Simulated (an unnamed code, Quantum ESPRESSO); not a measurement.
# RbCl (Fm-3m): faulty phonon inputs

What do faulty inputs do to a phonon run on RbCl (Fm-3m)?

Main program and level: Quantum ESPRESSO 7.5; DFT PBE, scalar-relativistic, plane waves, PseudoDojo norm-conserving pseudopotentials.

This is a report of a sequence of runs, with most program output left out.

The database entry behind the starting cell differs from later determinations by our own check (about 0.5 % short), so it need not match the best structure at ambient conditions.

### 1. Set-up

It takes space group Fm-3m (No. 225, cubic). Conventional cell: a = 6.697 Å, b = 6.697 Å, c = 6.697 Å, α = 90.00°, β = 90.00°, γ = 90.00°. Nearest to Rb lie 6 Cl at 3.35 Å. Nearest to Cl lie 6 Rb at 3.35 Å. Farther neighbours and most contacts between anions are not listed.

### 2. Self-consistent run for the response

The response is built on this ground state, so it is converged far tighter than an energy would need. With a gap, occupations are fixed, which also allows the response to an electric field.

scf.in reads:

```
 &control
    calculation='scf',
    prefix='x',
    outdir='./tmp',
    pseudo_dir='./pseudo',
    tprnfor=.true.,
    tstress=.true.,
 /
 &system
    ibrav=0,
    nat=2,
    ntyp=2,
    ecutwfc=58.0,
    occupations='fixed',
    nbnd=10,
 /
 &electrons
    conv_thr=1.0d-12,
    mixing_beta=0.7,
    electron_maxstep=100,
 /
ATOMIC_SPECIES
 Rb     85.4678  Rb.upf
 Cl     35.4500  Cl.upf
CELL_PARAMETERS angstrom
    -3.348465325    0.000000000    3.348465325
     0.000000000    3.348465325    3.348465325
    -3.348465325    3.348465325    0.000000000
ATOMIC_POSITIONS crystal
 Rb     0.000000000   0.000000000   0.000000000
 Cl     0.500000000   0.500000000   0.500000000
K_POINTS automatic
 6 6 6 0 0 0
```

Launch:

```bash
OMP_NUM_THREADS=1 mpirun -n 2 pw.x -nk 2 -in scf.in > scf.out
```

The job ended after 7.2 s (2 MPI ranks of Intel Xeon Platinum 8375C at 2.90GHz (Ice Lake), shared host; 14 s of CPU time).

Read from the output:

```
volume per atom   : 37.54 Å³
pressure          : -0.01200 GPa
gap on the k-mesh : 4.838 eV
```

The cell stands at -0.012 GPa, close enough for phonons.

### 3. Phonons on a q mesh

Linear response treats each wavevector in the unit cell, with no supercell; the 2×2×2 mesh fixes the range of the force constants to be had.

ph.in reads:

```
phonons
 &inputph
    prefix='x',
    outdir='./tmp',
    fildyn='x.dyn',
    tr2_ph=1.0d-18,
    epsil=.true.,
    ldisp=.true.,
    nq1=2,
    nq2=2,
    nq3=2,
 /
```

Launch:

```bash
OMP_NUM_THREADS=1 mpirun -n 2 ph.x -nk 2 -in ph.in > ph.out
```

The job ended after 5.5 min (2 MPI ranks; 11 min of CPU time).

Read from the output:

| Property | Result |
| --- | --- |
| miss of the charge sum rule | 4.50e-4 e |
| largest acoustic frequency at the zone centre before the sum rule | -0.97 cm⁻¹ |
| highest optical zone-centre mode (no LO-TO term) | 101.7 cm⁻¹ |
| lowest optical zone-centre mode | 101.7 cm⁻¹ |
| mean high-frequency dielectric constant | 2.282 |
| largest Born charge in size (third of the trace) | 1.167 e |
| lowest mode on the q mesh (acoustic ones at the zone centre apart) | 42.17 cm⁻¹ |

Frequencies (cm⁻¹) at each irreducible wavevector; negative means imaginary. Frequencies by wavevector:

```csv
q (fractions),star,mode 1,mode 2,mode 3,mode 4,mode 5,mode 6
0 0 0,1,-0.97,-0.97,-0.97,101.7,101.7,101.7
0 0 -0.5,4,58.56,58.56,93.9,95.14,95.14,135.3
0 -0.5 -0.5,3,42.17,42.17,73.61,106,106,116.1
```

Born charge (rows field, columns displacement), before the sum rule (e), principal values of the symmetric part by kind of site:

```csv
atom,atoms with these values,low,middle,high,mean
Rb1,1,1.17,1.17,1.17,1.17
Cl2,1,-1.17,-1.17,-1.17,-1.17
```

In full for Rb1:

```
1.17 0.00 0.00
0.00 1.17 0.00
0.00 0.00 1.17
```

High-frequency dielectric tensor:

```
2.28 0.00 0.00
0.00 2.28 0.00
0.00 0.00 2.28
```

The acoustic modes at Γ come out as far as 1.0 cm⁻¹ from zero, where they should vanish, a small numerical error; the Born charges miss their sum rule by 4.5e-4 e, which is good.

### 4. Zone-centre response: a threshold far too loose

A fault is put into the input on purpose.

It starts from a fresh copy of the ground state of step 2.

ph.in reads:

```
phonons
 &inputph
    prefix='x',
    outdir='./tmp',
    fildyn='b.dyn',
    tr2_ph=1.0d-04,
    epsil=.true.,
 /
0.000000000000 0.000000000000 0.000000000000
```

The job ended after 16 s (2 MPI ranks; 32 s of CPU time).

The program raised no error, yet the settings are not those of a careful run.

The fault: a threshold far too loose; the modes run from -2043 to -1371 cm⁻¹, where the sound run has -1 to 102 cm⁻¹.

The self-consistent response stops after a few iterations; the threshold belongs many orders lower.

### 5. Ground state: Gamma-only wave functions

Changes to scf.in since step 2:

```diff
@@ -17,5 +17,5 @@
  &electrons
-    conv_thr=1.0d-12,
+    conv_thr=1.0d-10,
     mixing_beta=0.7,
-    electron_maxstep=100,
+    electron_maxstep=60,
  /
@@ -31,3 +31,2 @@
  Cl     0.500000000   0.500000000   0.500000000
-K_POINTS automatic
- 6 6 6 0 0 0
+K_POINTS gamma
```

Launch:

```bash
OMP_NUM_THREADS=1 mpirun -n 2 pw.x -nk 1 -in scf.in > scf.out
```

Wall time 1.3 s (2 MPI ranks); 2.3 s of CPU time.

The program raised no error, yet the settings are not those of a careful run.

The fault: Gamma-only wave functions; the pressure is 8.613 GPa against -0.01200 GPa in the sound run.

ph.x needs complex wavefunctions on a k mesh.

### 6. Linear response at Γ: Gamma-only wave functions

The response is run on the faulty ground state of the step before.

It starts from a fresh copy of the ground state of step 5.

Changes to ph.in since step 4:

```diff
@@ -5,4 +5,5 @@
     fildyn='b.dyn',
-    tr2_ph=1.0d-04,
+    tr2_ph=1.0d-18,
     epsil=.true.,
+    niter_ph=50,
  /
```

Launch:

```bash
OMP_NUM_THREADS=1 mpirun -n 2 ph.x -nk 1 -in ph.in > ph.out
```

Run time: 0.91 s. Hardware: 2 MPI ranks.

The program refused the input: “Error in routine phq_readin (1): cannot start from pw.x data file using Gamma-point tricks”.

The fault: Gamma-only wave functions.

ph.x needs complex wavefunctions on a k mesh.

### 7. Outcome

```json
{
  "A threshold far too loose (ph.x)": "ran to the end; the modes run from -2043 to -1371 cm⁻¹, where the sound run has -1 to 102 cm⁻¹",
  "Gamma-only wave functions (pw.x)": "ran to the end; the pressure is 8.613 GPa against -0.01200 GPa in the sound run",
  "Gamma-only wave functions (ph.x)": "refused: Error in routine phq_readin (1): cannot start from pw.x data file using Gamma-point tricks"
}
```

An error message ends the chain for Gamma-only wave functions. It runs on without an error for a threshold far too loose; there the results, not the exit status, have to be read.

[Host names and launcher messages were left out of these logs when they were recorded.]

[Logs are printed without paths, hosts, clocks, repeated set-up lines and the standing remarks that a program may print on its own settings, such as how far it seeks lower states.]

[Hosts, paths, dates, database ids (printed as entryN), source tags and the programs' standing remarks are cut or masked in the printed files.]
